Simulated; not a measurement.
# The substitutional impurity Ge_Mg in MgF2 (P4_2/mnm) at charge −1, part 2 of 2

Wanted: the geometry of Ge_Mg at charge −1 in MgF2 (P4_2/mnm), and the states that it brings. We take a cell of 72 host atoms with 1 Mg taken out and 1 Ge put in.

Plane-wave PAW DFT, PBEsol; relaxation and single points of a defect supercell at fixed charge in a uniform background.

So far: The structure; Relaxation, PBEsol.

## (3) Single point

Level of this step: plane-wave PAW DFT, PBEsol; single point of a charged defect supercell on the structure relaxed with PBEsol; PAW set soft_1.

The relaxed structure is kept and the sampling changed to a 2×2×2 shifted mesh. This run also reports how far each state near the gap is spread, and the spin density at the nuclei.

The sampling is now a 2×2×2 shifted mesh.

File qm1_M1.point/input.yaml:

```yaml
crystal:
  checkpoint: "../qm1_M1.relax.run"
  host: checkpoint
total_charge: -1
basis:
  ecutwfc: 420
  xc_grid: 2
hamiltonian:
  xc: pbesol
  pseudopotentials: { kind: paw, paw: { folder: soft_1 }, xc_functional: pbe }
kpoints:
  mp_grid: { grid: [2, 2, 2], shift: [0.5, 0.5, 0.5] }
magnetization:
  spin_polarized: true
  initial_magnetization: 1
  spin_locking: { lock_magnetization: hard }
scf:
  occupations: { method: fermi_dirac, width: 0.01 }
  max_iter: 60
output:
  forces: true
  eigenvalues: true
  charged_corrections:
    epsilon: [2.03, 2.03, 2.06]
    static_epsilon: [5.73, 5.73, 4.84]
    defect_position: [0.5, 0.5, 0.666667]
  eigenstates: { localisation: true }
  populations: true
  efg: {}
checkpoint:
  read: "../qm1_M1.relax.run"
  write: "../qm1_M1.point.run"
  compress: false
  write_wavefunctions: false
  write_every: 100000
```

Command:

```
$ dft run input.yaml --threads 4 --pin off --max-ram 15073MiB --backend cpu --events-out ev --progress --plain --runs-dir out
```

Numbers of over 12 decimals in the logs are rounded to 6 here.

The program printed:

```text
[...]
crystal.checkpoint: the structure is that of <dir>, a `relax` run, at its step 12: its result, under pbesol at a charge of -1 e; 72 atoms read, 0 with a starting moment; crystal.structure_sha256 for this input is
[...]
Crystal: 72 atoms, lattice volume = 791.292 Å³
Basis set: ecut = 420 eV, 15483 PW (Γ), exchange–correlation on 128×128×128 points (8 copies of the dense FFT grid, shifted against one another)
Bands: 363, of which v1, the nominal top of the filled ones, is band 291 counted from 1 (290 counted from 0)
Symmetry: 1 space group operations
[...]
k-points: 4 of 8 (time reversal used)
[...]
Starting moments: Σ|m| = 1 μB on 72 of 72 sites; this step starts from the density that it was given
[...]
SCF iter   6: F=-86757.608918 eV  HF=-86757.608918 eV  |F-HF|=3.99e-9  |Δ(HF+E_count)|=   1.26e-8  Δρ=6.07e-7 (↑6.07e-7 ↓5.59e-7)  dr2=6.43e-9  dr2_m=1.33e-10  M=1.000 μB ∫|m|=1.033 μB  ethr=4.57e-12  ⟨swp⟩=3.4  Hψ=7473  notcnv=0
SCF 1 converged in 6 iterations: F = -86757.608918 eV  dr2 = 6.43e-9
[...]
SCF converged after 6 iterations
Stability checked in part: among states of this total moment the steps that led to this state did not find it unstable. No probe was made; neither looks for a lower state of another moment (fixed_total_moment; see scf.lower_state_search)
Magnetization: 1.0000 μB (291.0000 up, 290.0000 down)
Absolute magnetization: 1.0396 μB (∫|ρ↑−ρ↓|, with the PAW one-centre terms)
[...]
Per-site moments (μB) at R_I (Å): [(9.348927863021317e-5, 0.807344), (5.531939421896829e-5, 0.813395), (0.000428622, 0.807344), [... 69 left out ...]
Free energy (F): -86757.608918 eV
[...]
Internal energy: -86757.608918 eV  (E = F + TS)
E sigma→0 (E₀):  -86757.608918 eV
Fermi energy:    9.220662 (↑ 9.306115, ↓ 7.176186) eV
[...]
--- Forces (eV/Å), atoms counted from 1 ---
  atom   1  Mg    -0.00659026    -0.00244321     0.00018016
  atom   2  Mg    -0.00065529    -0.00121853    -0.00218614
  [... 12 atoms left out ...]
  atom  15  F      0.00398481    -0.00280420    -0.00530046
  [... 12 atoms left out ...]
  atom  28  F      0.00464760    -0.00283406    -0.00665117
  [... 4 atoms left out ...]
  atom  33  F      0.00209274     0.00359361     0.00276108
  atom  34  F      0.00397837    -0.00825873    -0.00624177
  [... 13 atoms left out ...]
  atom  48  F     -0.00294903     0.00667611     0.00544927
  [... 5 atoms left out ...]
  atom  54  F     -0.00581264     0.00519313     0.00677066
  [... 1 atom left out ...]
  atom  56  Mg     0.00484400     0.00074615     0.00067611
  [... 5 atoms left out ...]
  atom  62  Mg    -0.00662899     0.00066958    -0.00167898
  [... 5 atoms left out ...]
  atom  68  Ge    -0.00026717    -0.00044342     0.00162677
  [... 2 atoms left out ...]
  atom  71  F     -0.00234611     0.00260195     0.00529854
  [... 1 atom left out ...]
  max |Σ_I F_I| component: 3.23e-6 eV/Å
--- PAW observables at the nuclei: V_zz in 10²¹ V/m², potentials from the cell's mean, atoms counted from 1 ---
  [... 28 lines on atoms farther from the defect left out ...]
  atom  15  F  V_zz =    -5.237367   η = 0.0796   by run symmetry: allowed
            electrostatic potential = -735.858404 V   contact ρ = 3115.850149 e/Å³   contact ρ_s (e/Å³): all electrons +0.007833, valence +0.031601
  [... 24 lines on atoms farther from the defect left out ...]
  atom  28  F  V_zz =    -4.548058   η = 0.8795   by run symmetry: allowed
[...]
atom  33  F  V_zz =    -5.077943   η = 0.3144   by run symmetry: allowed
[...]
atom  34  F  V_zz =    +5.703513   η = 0.2906   by run symmetry: allowed
[...]
atom  48  F  V_zz =    +5.695956   η = 0.2944   by run symmetry: allowed
[...]
atom  54  F  V_zz =    -4.541779   η = 0.8789   by run symmetry: allowed
[...]
atom  56  Mg V_zz =    -1.468294   η = 0.5250   by run symmetry: allowed
[...]
atom  62  Mg V_zz =    -1.467583   η = 0.5267   by run symmetry: allowed
[...]
atom  68  Ge V_zz =   -39.944741   η = 0.0407   by run symmetry: allowed
[...]
atom  71  F  V_zz =    -5.236689   η = 0.0798   by run symmetry: allowed
[...]
F Makov-Payne    = n/a  (the rows are of the electrons' constant alone; dft place-levels tells what screens the charge)
[...]
--- Band table (eV; the first three rows and the last of 8) ---
[...]
[... further k-points left out ...]
--- Löwdin populations: 72 sites ---
  site symbol       q [e]    m [muB]
     0     Mg      8.3471     0.0006
     1     Mg      8.3465     0.0003
  [... 12 atoms left out ...]
    14      F      7.6736     0.0076
  [... 12 atoms left out ...]
    27      F      7.6818     0.0051
  [... 4 atoms left out ...]
    32      F      7.7749     0.0033
    33      F      7.7527     0.0340
  [... 13 atoms left out ...]
    47      F      7.7526     0.0340
  [... 5 atoms left out ...]
    53      F      7.6820     0.0051
  [... 1 atom left out ...]
    55     Mg      8.3488     0.0024
  [... 5 atoms left out ...]
    61     Mg      8.3488     0.0024
  [... 5 atoms left out ...]
    67     Ge     13.6414     0.8256
  [... 2 atoms left out ...]
    70      F      7.6737     0.0075
  [... 1 atom left out ...]
  spilling = 0.004263 (of n_electrons = 581.000000)
```

Run time: 3.5 min. Hardware: 4 threads of Arm Neoverse V1, shared host; peak memory 5.4 GiB.

Under PBEsol at a 2×2×2 shifted mesh the largest force component on this structure is 0.01 eV/Å.

From eigenstates.tsv, first k-point; energies on the run's zero. The participation number counts the atoms that a state is spread over, of 72; bands count from 0.

```tsv
spin	band	energy (eV)	occupation	participation	largest share on	share
down	284	2.119	1.00	29.5	F54	0.08
down	285	2.405	1.00	5.4	F48	0.30
down	286	2.438	1.00	5.2	F34	0.31
down	287	2.554	1.00	4.3	F48	0.35
down	288	2.579	1.00	5.2	F34	0.31
down	289	4.704	1.00	4.8	Ge68	0.40
down	290	9.713	0.00	8.6	Ge68	0.32
down	291	9.975	0.00	19.6	Ge68	0.20
down	292	10.472	0.00	9.2	Ge68	0.29
down	293	10.983	0.00	12.6	Ge68	0.24
down	294	11.329	0.00	49.4	F11	0.04
up	285	2.309	1.00	6.8	F34	0.25
up	286	2.359	1.00	6.7	F48	0.26
up	287	2.507	1.00	4.5	F48	0.35
up	288	2.528	1.00	5.3	F34	0.32
up	289	4.367	1.00	5.5	Ge68	0.35
up	290	8.792	1.00	3.3	Ge68	0.52
up	291	9.842	0.00	48.9	Ge68	0.09
up	292	10.243	0.00	7.6	Ge68	0.32
up	293	10.752	0.00	9.1	Ge68	0.29
up	294	11.255	0.00	54.9	Ge68	0.06
up	295	11.317	0.00	51.6	F11	0.04
```

Under PBEsol at the first k-point of a 2×2×2 shifted mesh, the highest filled state is spin up, spread over 3 of 72 atoms, and the lowest empty one, 0.92 eV above it, is spin down, spread over 9 of 72 atoms.

Löwdin populations of the atoms near the centre, and their excess over far atoms of the same element, which can also hold differences between inequivalent host sites (the log counts sites from 0):

```tsv
atom	distance from the centre (Å)	electrons	excess
Ge68	0.00	13.641	-
F15	2.17	7.674	-0.104
F71	2.17	7.674	-0.104
F28	2.24	7.682	-0.096
F54	2.25	7.682	-0.096
F34	2.60	7.753	-0.025
F48	2.61	7.753	-0.025
Mg62	3.11	8.349	0.001
```

The largest moments in the atoms' spheres: Ge68 0.19, F48 0.04, F34 0.04, F15 0.01, F71 0.01, F28 0.01 μB.

Isotropic hyperfine couplings from the contact spin densities (Fermi contact term with core polarisation, no dipolar part), the largest:

```tsv
atom	isotope	distance from the centre (Å)	contact spin density (e/Å³)	A (MHz)
F34	19F	2.60	1.05	655.0
F48	19F	2.61	1.05	655.0
F53	19F	3.55	0.194	120.8
F33	19F	3.54	0.193	120.0
F35	19F	3.58	0.106	66.0
F51	19F	3.58	0.106	66.0
Ge68	73Ge	0.00	-1.99	46.1
F45	19F	4.93	0.0487	30.3
F23	19F	4.93	0.0485	30.3
F47	19F	4.77	0.0468	29.1
```

From the caveats of place-levels on the PBEsol run of this state at a 2×2×2 shifted mesh, each cut to its opening words:

- charge −1 (1 μB): its alignment with the host at atomic sites is doubtful: the mean over the far sites moves by +0.0682 eV from their farther parts to their nearer, more than [...]
- charge −1 (1 μB): its displacements don't fall off away from the defect: farther atoms stand 0.016 Å off the host's places

## (4) Results

* charge: −1
* total moment: 1.00 μB, locked in the input
* energy gained in the first finished relaxation of this state as set up: 2.77 eV, from the randomly displaced start
* largest displacement from the ideal sites: 0.66 Å
* neighbours of Ge68: F 2.17, F 2.17, F 2.24, F 2.24, F 2.60, F 2.61 Å
* move of Ge68 off its site: 0.00 Å
* highest filled state at the first k-point: spin up, spread over 3 of 72 atoms
* lowest empty state at the first k-point: 0.92 eV above it, spin down, spread over 9 of 72 atoms
* largest contact hyperfine coupling: 655 MHz (19F, F34)

At charge −1 the cell relaxes by 2.77 eV from its start (a figure that depends in part on that start) in its first finished relaxation; after the last one (PBEsol) atoms stand up to 0.66 Å from the ideal sites; at the first k-point the highest filled state is spread over 3 of 72 atoms and the lowest empty one lies 0.92 eV above it. place-levels (PBEsol) holds charge −1 at 1 μB, and puts (0/−1) at 7.40 eV above the valence top, with a gap of 6.89 eV. The energy fell by 2.767 eV from the randomly displaced start; against the sites as typed, F48 ends farthest off, by 0.66 Å, once the mean shift is taken out. Against a neutral run at the same places, place-levels reads the difference in charge as narrow (1.10 Å where it is widest against the cell, wide from 1.59 Å); the carrier so read can be that of either run. Limits: PBEsol makes the gap too small and tends to spread out bound carriers.

[Logs are printed without paths, hosts, clocks, repeated set-up lines and the standing remarks that a program may print on its own settings, such as how far it seeks lower states.]

[Hosts, paths, dates, database ids (printed as entryN), source tags and the programs' standing remarks are cut or masked in the printed files.]

[A defect's name tells the site on which it was built; relaxed atoms can leave that site.]

[For some hosts the program warned that the k-mesh of the response run may be too coarse for force constants and the static dielectric constant; such warnings are not shown here.]
